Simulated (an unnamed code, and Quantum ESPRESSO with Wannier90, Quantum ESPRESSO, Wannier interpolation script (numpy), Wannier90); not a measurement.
# Ni: Hall conductivities by two programs

Aim: run one cell of Ni through two programs and see how far the Hall conductivities agree.

Calculated with the unnamed code, and Quantum ESPRESSO with Wannier90; PBE, plane waves, spinors with spin–orbit coupling; Wannier interpolation.

**What experiment says.** Anomalous Hall conductivity: -646 S/cm (counted along the magnetisation); bulk nickel, as quoted in X. Wang, D. Vanderbilt, J. R. Yates and I. Souza, arXiv:0708.0858 (2007), Table II.

**1. The structure**

It takes space group Fm-3m (No. 225, cubic). The conventional cell has a = 3.524 Å, b = 3.524 Å, c = 3.524 Å, α = 90.00°, β = 90.00°, γ = 90.00°. Ni has 12 Ni at 2.49 Å nearest.

The cell is taken from the Crystallography Open Database. 

**2. SCF on spinors, the unnamed code**

Anomalous and spin Hall currents need spin–orbit coupling here, so the states are spinors from the start. The run fixes the density and the energy scale for the windows of the Wannier step. With the coupling on, the direction of the moments lowers the symmetry and decides which components may be finite. A path through the zone is solved too, as a test for the model.

Starting order: parallel moments, majority spin along (0.58, 0.58, 0.58).

File input.yaml:

```yaml
crystal:
  lattice:
    - [0.0, 1.761935, 1.761935]
    - [1.761935, 0.0, 1.761935]
    - [1.761935, 1.761935, 0.0]
  atoms:
    - { symbol: Ni, position: [0.0, 0.0, 0.0], spin: 0.8, spin_axis: [0.57735027, 0.57735027, 0.57735027] }
kpoints:
  mp_grid: { grid: [10, 10, 10] }
  band_path:
    path:
      - [0.0, 0.0, 0.0]
      - [0.5, 0.0, 0.5]
      - [0.625, 0.25, 0.625]
      - [0.375, 0.375, 0.75]
      - [0.0, 0.0, 0.0]
      - [0.5, 0.5, 0.5]
    npoints: 15
scf:
  occupations: { method: fermi_dirac, width: 0.05 }
  n_extra_bands: 10
  max_iter: 120
hamiltonian:
  xc: pbe
  pseudopotentials: { kind: nc_fr }
magnetization:
  noncollinear: true
  spin_orbit: true
basis:
  ecutwfc: 1070.0
output:
  write_bands: true
  eigenvalues: true
checkpoint:
  write: ck
```

Launch:

```sh
dft run input.yaml --threads 4 --pin off --max-ram 8192MiB --backend cpu --events-out ev --progress --plain --runs-dir out
```

Numbers of over 12 decimals in the logs are rounded to 6 here.

What it wrote:

```text
Warning: basis.ecutwfc = 1070 eV is below the records' recommended 1333.357926 eV, and the density's cutoff is lower with it unless basis.ecutrho_ratio is high enough to keep the records' density cutoff: compare with a run at a higher cutoff
scf.n_extra_bands = 10 over 18 filled bands (N_el = 18.0): the run solves 28 bands
Engine: dft, aarch64-unknown-linux-gnu
Pseudopotentials: kind: nc_fr
[...]
k-point 0: bands = [... 14 lower, 16.8040, 16.8708, 17.1572, 17.1592, 17.8638, 17.8638, 41.8138, 41.9906, ... 6 higher]
  k-point 1: bands = [... 14 lower, 16.8678, 16.9222, 17.1264, 17.1406, 17.8279, 17.8365, 40.1952, 40.1966, ... 6 higher]
  k-point 2: bands = [... 14 lower, 16.9676, 17.0355, 17.1169, 17.1503, 17.8519, 17.8812, 35.2391, 35.3599, ... 6 higher]
  k-point 115: bands = [... 14 lower, 17.7222, 17.8181, 18.0324, 18.1108, 18.6423, 18.7245, 24.0027, 24.4939, ... 6 higher]
[key lines of the parts left out:]
SCF converged after 11 iterations
Magnetization: |M| = 0.7237 μB,  M = (+0.4178, +0.4178, +0.4178) μB
Free energy (F): -4565.089489 eV
Fermi energy:    18.504609 eV
```

The job ended after 22 s (4 threads of Arm Neoverse N1, shared host; peak memory 0.46 GiB).

This step gave:

| Item | Value |
| --- | --- |
| Fermi energy | 18.50 eV |
| magnetization | 0.7237 μB |

The run ends ferromagnetic, in the typed pattern.

The cutoff lies under the one recommended for these potentials, to save time; total energies need not be converged at it.

**3. Overlaps and projections**

The dense sums are done on a tight-binding model made from this coarse mesh. The frozen window covers the Fermi energy, where the model has to be best; the outer window reaches high to give the trial orbitals states to project on.

Trial orbitals: Ni 4s, Ni 4p and Ni 3d (18 spinor functions). The windows are counted from the Fermi energy of the run before: outer to 48.0 eV above it, frozen to 3.0 eV.

input.yaml, the sections that differ from step 2:

```yaml
kpoints:
  mp_grid: { grid: [10, 10, 10] }
checkpoint:
  read: ck
  post_process_only: true
output:
  wannier:
    kmesh: [7, 7, 7]
    projections:
      - { species: Ni, l: s, shell: 4 }
      - { species: Ni, l: p, shell: 4 }
      - { species: Ni, l: d, shell: 3 }
    seedname: w
    disentanglement:
      window: [9.21, 66.5]
      frozen_window: [9.21, 21.5]
      conv_tol: 1.0e-07
      mix: 0.5
    minimise: true
    conv_tol: 1.0e-05
    max_iter: 1500
    write_tb: true
    ahc: { kmesh: [21, 21, 21], sigma_tolerance_s_per_cm: 10.0 }
# crystal, scf, hamiltonian, magnetization, basis: as in step 2
```

What it wrote:

```text
[...]
Ni: the file doesn't list 4p, so it is added from the neutral free atom
[...]
Crystal: 1 atoms, lattice volume = 10.940 Å³
Basis set: ecut = 1070 eV, 893 PW (Γ)
Bands: 28, of which v1, the nominal top of the filled ones, is band 18 counted from 1 (17 counted from 0)
Symmetry: 6 space group operations + 6 with time reversal
[...]
k-points: 116 of 1000 (time reversal used)
[...]
WARN: <dir> 2432 periodic images of 2432 elements of H(R) lie 4.88e-4 to 1.95e-3 Å beyond their element's nearest image, near the 9.77e-4 Å window within which an element is shared among its images; whether they share it moves the interpolated H(k) by 1.9e-2 eV (Frobenius norm, root mean square over the Brillouin zone); at the model's own mesh points H(k) does not change
[key lines of the parts left out:]
Magnetization: |M| = 0.7237 μB,  M = (+0.4178, +0.4178, +0.4178) μB
Free energy (F): -4565.089489 eV
Fermi energy:    18.504609 eV
```

Wall time 2.9 min (4 threads); peak memory 1 GiB; 11 min of CPU time.

This step gave:

- gauge-invariant spread: 9.513 Å²
- total spread: 12.21 Å²
- line searches of the spread: 55
- subspace iterations: 73
- mean miss of frozen states between mesh points: 0.007134 eV

The run warns that some states missed the solver's threshold; the test on the path below shows whether that reached the model.

**4. Sums over the zone**

The Berry curvature peaks sharply where spin–orbit coupling splits states near the Fermi energy, so the sum is repeated on finer meshes, and a temperature smooths the occupation step.

A script picks the subspace from the projections, lowers the spread by a short descent, and takes spin and orbital operators from the orthonormalised projections. Pairs of states closer than 0.02 eV are damped in the spin and orbital sums (the key broadening serves the optics alone). Meshes are rounded to multiples of the Wannier mesh, and the results are averaged over the point group, which imposes its zeros and equalities. The tops of the windows are set anew from the energies on the Wannier mesh. Vectors are given as (σ_yz, σ_zx, σ_xy). The axis is that of the majority spin, which the programs print as a positive magnetization (up less down electrons); the magnetic moment of electrons points against their spin, so papers that count along it give the other sign.

File berry.in:

```
seed = w
model = projections
fermi_energy = 18.50461
temperature = 300
threads = 4
electrons = 10
moments = 0.426 0.426 0.426
meshes = 49 49 49  105 105 105  154 154 154
reduce_mesh = true
outer_window = 9.21 59.97
frozen_window = 9.21 21.50
subspace_iterations = 15
spread_steps = 150
start = atomic
broadening = 0.2
plane = -0.0 -0.5 -0.5  0 1 0  0 0 1
plane_points = 61
node_window = 0.2
node_mesh = 14
tight_binding_limit = true
bands_file = bands.tsv
path = 0 0 0  0.5 0 0.5  0.625 0.25 0.625  0.375 0.375 0.75  0 0 0  0.5 0.5 0.5
check_window = 1.5
```

Launch:

```sh
python berry.py berry.in
```

What it wrote:

```text
Wannier interpolation of Berry-phase quantities

 bands 46, functions 18, k-points 343 (7 7 7), neighbours 8
 states in the outer window: 22 to 36; frozen: 10 to 12
 subspace: Omega_I = 10.5039 A^2 after 15 iterations; least singular value of the projections 8.38e-02; spread descent 16 steps; share on the trial orbitals 0.9931
 total spread 17.1155 A^2
   n      centre (A)                     spread (A^2)
   1    0.0000    0.0000    0.0000     1.3790
   2    0.0000    0.0000    0.0000     1.3854
   3    0.0000    0.0000    0.0000     1.7150
   4    0.0000    0.0000    0.0000     1.7236
   5    0.0000    0.0000    0.0000     1.7150
   6    0.0000    0.0000    0.0000     1.7236
[...]
sums are averaged over 12 operations of the point group (6 with time reversal)
 Fermi level of the model for 10 electrons at 300 K: 18.5199 eV (+15 meV from the typed one)

 bands on the path within 1.5 eV of the Fermi level: miss against the run's own, r.m.s. 12.3 meV, largest 102 meV (726 levels)
 model ready after 31 s

 anomalous Hall conductivity at the Fermi level (S/cm)
   mesh            T = 0: yz          zx          xy    |  T: yz          zx          xy       seconds   points summed
   49   49   49       1340.9      1340.9      1340.9  |      1224.8      1224.8      1224.8      36.7    117649
  105  105  105       1279.3      1279.3      1279.3  |      1178.1      1178.1      1178.1      37.1    117992
  154  154  154       1281.9      1281.9      1281.9  |      1202.5      1202.5      1202.5     103.3    351232
 mesh 49 49 49: spin Hall z:xy x:yz y:zx    1698.8    1698.8    1698.8; orbital    1135.7    1135.7    1135.7; Nernst   0.731   0.731   0.731
 mesh 105 105 105: spin Hall z:xy x:yz y:zx    1704.3    1704.3    1704.3; orbital    1168.2    1168.2    1168.2; Nernst   0.889   0.889   0.889
 mesh 154 154 154: spin Hall z:xy x:yz y:zx    1698.3    1698.3    1698.3; orbital    1156.5    1156.5    1156.5; Nernst   0.903   0.903   0.903
 without the off-diagonal position elements, mesh 105 105 105, at T:      1178.0      1178.0      1178.0
 largest part removed by the averaging on the shifted mesh 49 49 49 (noise of model and mesh): ahc 107, shc 29, ohc 82

 at the Fermi level, T = 300 K: states below 10.000, density of states 1.646 /eV a cell
 anomalous Nernst conductivity yz zx xy (A/(m K)):     0.903     0.903     0.903
 plasma energies xx yy zz (eV):    6.713    6.713    6.713
 spin moment of the model (muB):    0.390    0.390    0.390
 orbital moment about the atoms (muB):   0.0327   0.0327   0.0327
 spin Hall conductivity ((hbar/e) S/cm); rows current, columns field
   x         0.0     -260.0      260.0
           369.4       98.1     1698.3
          -369.4    -1698.3      -98.1
   y       -98.1     -369.4    -1698.3
           260.0        0.0     -260.0
          1698.3      369.4       98.1
   z        98.1     1698.3      369.4
         -1698.3      -98.1     -369.4
          -260.0      260.0        0.0
 orbital (atom-centred) Hall conductivity ((hbar/e) S/cm); rows current, columns field
   x         0.0       41.1      -41.1
             6.0      -56.9     1156.5
            -6.0    -1156.5       56.9
   y        56.9       -6.0    -1156.5
           -41.1        0.0       41.1
          1156.5        6.0      -56.9
   z       -56.9     1156.5        6.0
         -1156.5       56.9       -6.0
            41.1      -41.1        0.0
[...]
curvature map on 61 x 61 points: largest |Omega| x y z (A^2)     5327.7    12608.2    12610.8

 touching points of neighbouring bands within 0.2 eV: 26 found (18 s; the search isn't exhaustive)
    k (fractional)              lower band  E-EF (eV)  Chern number
  -0.1044  -0.0001  -0.3685       11      -0.019 line or unresolved
  -0.0001  -0.3685  -0.1044       11      -0.019 line or unresolved
  -0.3685  -0.0001  -0.1044       11      -0.019 line or unresolved
  -0.3624  -0.3624   0.0106       10      -0.067       -1
   0.0106  -0.3624  -0.3624       10      -0.067       -1
  -0.3624   0.0106  -0.3624       10      -0.067       -1
   0.0001   0.1044   0.3685       11      -0.019 line or unresolved
   0.3685   0.1044   0.0001       11      -0.019 line or unresolved
   0.1044   0.3685   0.0001       11      -0.019 line or unresolved
   0.3800   0.3800   0.0023       11       0.059       +1
   0.0023   0.3800   0.3800       11       0.059       +1
   0.3800   0.0023   0.3800       11       0.059       +1
   0.3624  -0.0106   0.3624       10      -0.067       +1
  -0.0106   0.3624   0.3624       10      -0.067       +1
   0.3624   0.3624  -0.0106       10      -0.067       +1
  -0.3800  -0.3800  -0.0023       11       0.059       -1
  -0.0023  -0.3800  -0.3800       11       0.059       -1
  -0.3800  -0.0023  -0.3800       11       0.059       -1
   0.0001   0.3685   0.1044       11      -0.019 line or unresolved
   0.3685   0.0001   0.1044       11      -0.019 line or unresolved
  -0.0001  -0.1044  -0.3685       11      -0.019 line or unresolved
  -0.3685  -0.1044  -0.0001       11      -0.019 line or unresolved
  -0.1044  -0.3685  -0.0001       11      -0.019 line or unresolved
  -0.4790   0.4752   0.4752       10       0.153 line or unresolved
   0.4752   0.4752  -0.4790       10       0.153 line or unresolved
   0.1044   0.0001   0.3685       11      -0.019 line or unresolved

 done after 250 s
```

Elapsed: 4.2 min, on 4 threads; peak memory 0.49 GiB.

The model follows the run's bands within 1.5 eV of the Fermi energy to 12 meV r.m.s. and 102 meV at worst, inside the 50 and 400 meV that were set as limits.

On the meshes from coarse to fine the Hall conductivity along the spin axis at 300 K reads 2121, 2041 and 2083 S/cm. The last step changes it by about 2 %, so at the Fermi energy the sum has settled for this model.

T = 300 K, mesh [154, 154, 154]. Table of anomalous Hall conductivity, yz = zx = xy by shift of the Fermi energy, zero at the neutral filling:

| shift of the Fermi energy (eV) | anomalous Hall conductivity, yz = zx = xy (S/cm) |
| --- | --- |
| -1.50 | -334 |
| -1.40 | -193 |
| -1.30 | -306 |
| -1.20 | -467 |
| -1.10 | -799 |
| -1.00 | -1100 |
| -0.90 | -1362 |
| -0.80 | -1604 |
| -0.65 | -836 |
| -0.55 | -331 |
| -0.45 | -159 |
| -0.35 | -2.8 |
| -0.25 | 210 |
| -0.15 | 585 |
| -0.05 | 1152 |
| 0.00 | 1202 |
| 0.05 | 1059 |
| 0.15 | 834 |
| 0.25 | 648 |
| 0.35 | 426 |
| 0.45 | 206 |
| 0.55 | 141 |
| 0.65 | 110 |
| 0.80 | 80.2 |
| 0.90 | 66.9 |
| 1.00 | 56.7 |
| 1.10 | 48.6 |
| 1.20 | 42.2 |
| 1.30 | 37 |
| 1.40 | 32.6 |
| 1.50 | 29 |

**5. SCF on spinors, Quantum ESPRESSO**

The second program starts from the same cell and the same pattern of moments (typed as fractions of the valence charge, somewhat larger).

Starting order: parallel moments, majority spin along (0.58, 0.58, 0.58).

File scf.in:

```
&control
  calculation = 'scf', prefix = 'w', outdir = './tmp', pseudo_dir = './pseudo'
/
&system
  ibrav = 0, nat = 1, ntyp = 1
  ecutwfc = 83
  occupations = 'smearing', smearing = 'fd', degauss = 0.003675
  nbnd = 29
  noncolin = .true., lspinorb = .true.
  starting_magnetization(1) = 0.067, angle1(1) = 54.7356, angle2(1) = 45.0000
/
&electrons
  conv_thr = 1e-09, mixing_beta = 0.4, mixing_mode = 'plain', electron_maxstep = 100
/
CELL_PARAMETERS angstrom
 0.00000000 1.76193500 1.76193500
 1.76193500 0.00000000 1.76193500
 1.76193500 1.76193500 0.00000000
ATOMIC_SPECIES
 Ni 1.0 Ni.upf
ATOMIC_POSITIONS crystal
 Ni 0.00000000 0.00000000 0.00000000
K_POINTS automatic
 10 10 10 0 0 0
```

Launch:

```sh
OMP_NUM_THREADS=1 mpirun -n 4 pw.x -nk 4 -in scf.in > scf.out
```

What it wrote:

```text
[excerpt: banner, timings and solver notes left out]
Program PWSCF v.7.5 starts
     bravais-lattice index     =            0
     lattice parameter (alat)  =       4.7087  a.u.
     unit-cell volume          =      73.8238 (a.u.)^3
     number of atoms/cell      =            1
     number of atomic types    =            1
     number of electrons       =        18.00
     number of Kohn-Sham states=           29
[...]
Called by *egterg:
     Called by h_psi:
     General routines
     Parallel routines
=------------------------------------------------------------------------------=
   JOB DONE.
=------------------------------------------------------------------------------=
=------------------------------------------------------------------------------=
   JOB DONE.
=------------------------------------------------------------------------------=
[key lines of the parts left out:]
total magnetization       =     0.42     0.42     0.42 Bohr mag/cell
!    total energy              =    -335.53391370 Ry
the Fermi energy is    18.5048 ev
convergence has been achieved in  10 iterations
```

Numbers from this step:

| Quantity | Value |
| --- | --- |
| Fermi energy | 18.50 eV |
| magnetization | 0.42, 0.42, 0.42 μB |
| absolute magnetization | 0.82 μB |

The run ends ferromagnetic, in the typed pattern.

**6. States on the Wannier mesh**

This interface needs every point of a uniform mesh, without symmetry, and many empty states for the outer window.

File nscf.in:

```
&control
  calculation = 'nscf', prefix = 'w', outdir = './tmp', pseudo_dir = './pseudo', verbosity = 'low'
/
&system
  ibrav = 0, nat = 1, ntyp = 1
  ecutwfc = 83
  occupations = 'smearing', smearing = 'fd', degauss = 0.003675
  nbnd = 46
  noncolin = .true., lspinorb = .true.
  starting_magnetization(1) = 0.067, angle1(1) = 54.7356, angle2(1) = 45.0000
  nosym = .true., noinv = .true.
/
&electrons
  conv_thr = 1e-09, mixing_beta = 0.4, mixing_mode = 'plain', electron_maxstep = 100, diago_full_acc = .true.
/
CELL_PARAMETERS angstrom
 0.00000000 1.76193500 1.76193500
 1.76193500 0.00000000 1.76193500
 1.76193500 1.76193500 0.00000000
ATOMIC_SPECIES
 Ni 1.0 Ni.upf
ATOMIC_POSITIONS crystal
 Ni 0.00000000 0.00000000 0.00000000
K_POINTS crystal
343
 0.0000000000 0.0000000000 0.0000000000 0.00291545
 0.0000000000 0.0000000000 0.1428571429 0.00291545
 0.0000000000 0.0000000000 0.2857142857 0.00291545
 ... (the rest of the uniform mesh)
```

Launch:

```sh
OMP_NUM_THREADS=1 mpirun -n 4 pw.x -nk 4 -in nscf.in > nscf.out
```

What it wrote:

```text
[excerpt: banner, timings and solver notes left out]
[banner, memory and clock lines left out]
     bravais-lattice index     =            0
     lattice parameter (alat)  =       4.7087  a.u.
     unit-cell volume          =      73.8238 (a.u.)^3
     number of atoms/cell      =            1
     number of atomic types    =            1
     number of electrons       =        18.00
     number of Kohn-Sham states=           46
     kinetic-energy cutoff     =      83.0000  Ry
     charge density cutoff     =     332.0000  Ry
[...]
new r_m :   0.4125 (alat units)  1.9424 (a.u.) for type    1
     The potential is recalculated from file :
     ./tmp/w.save/charge-density
     Starting wfcs are   20 randomized atomic wfcs +   26 random wfcs
     Band Structure Calculation
     End of band structure calculation
     Number of k-points >= 100: set verbosity='high' to print the bands.
     the Fermi energy is    18.5343 ev
     (compare with:    18.5048 eV, computed in scf)
     XML data file, pseudopotentials, collected wavefunctions
```

**7. Overlaps, projections and spin matrices**

Overlaps between neighbouring points give spreads and the position operator; the spin matrices serve the spin current.

File pw2wan.in:

```
&inputpp
  outdir = './tmp', prefix = 'w', seedname = 'w'
  write_mmn = .true., write_amn = .true., write_spn = .true., spn_formatted = .true., write_uHu = .true.
/
```

Launch:

```sh
OMP_NUM_THREADS=1 mpirun -n 4 pw2wannier90.x -in pw2wan.in > pw2wannier90.out
```

What it wrote:

```text
[excerpt: banner, timings and solver notes left out]
[banner, memory and clock lines left out]
     Reading nscf_save data
     ./tmp/w.save/
     IMPORTANT: XC functional enforced from input :
     Exchange-correlation= PBE
                           (   1   4   3   4   0   0   0)
     Any further DFT definition will be discarded
     Please, verify this is what you really want
     Reading collected, re-writing distributed wavefunctions
      Spin CASE ( non-collinear )
  Wannier mode is: standalone
  -----------------
  *** Reading nnkp
  -----------------
[...]
0.000000    0.000000    0.000000  0  1  1    1.000000
    0.000000    0.000000    0.000000  1  1  1    1.000000
[... cut ...]
  MMN calculated
  ------------------
  *** Compute  Spin
  ------------------
  Number of local k points =      343
     341     342     343
  SPIN calculated
  ----------------
  *** Compute Orb
  ----------------
  *** Compute  uHu
  Number of local k points =      343
     341     342     343
  uHu calculated
  *** SHC terms are not computed
  ----------------
  *** Write bands
  ----------------
  *** Plot info is not printed
  *** Parity info is not printed
  ------------
  *** Stop pp
  ------------
     Internal routines:
     Internal routines:
```

[end of part 1 of 2]

[Logs and program files are shortened in this print: banners, set-up blocks, solver, clock and traceback lines can be left out without a mark of their own.]

[Logs are printed without paths, hosts, clocks, repeated set-up lines and the standing remarks that a program may print on its own settings, such as how far it seeks lower states.]

[Hosts, paths, dates, database ids (printed as entryN), source tags and the programs' standing remarks are cut or masked in the printed files.]

[Where a cell is said to come from a database of computed structures, the database is the Materials Project.]

[Lattice constants of own cells that a recipe calls measured were typed without a cited source.]
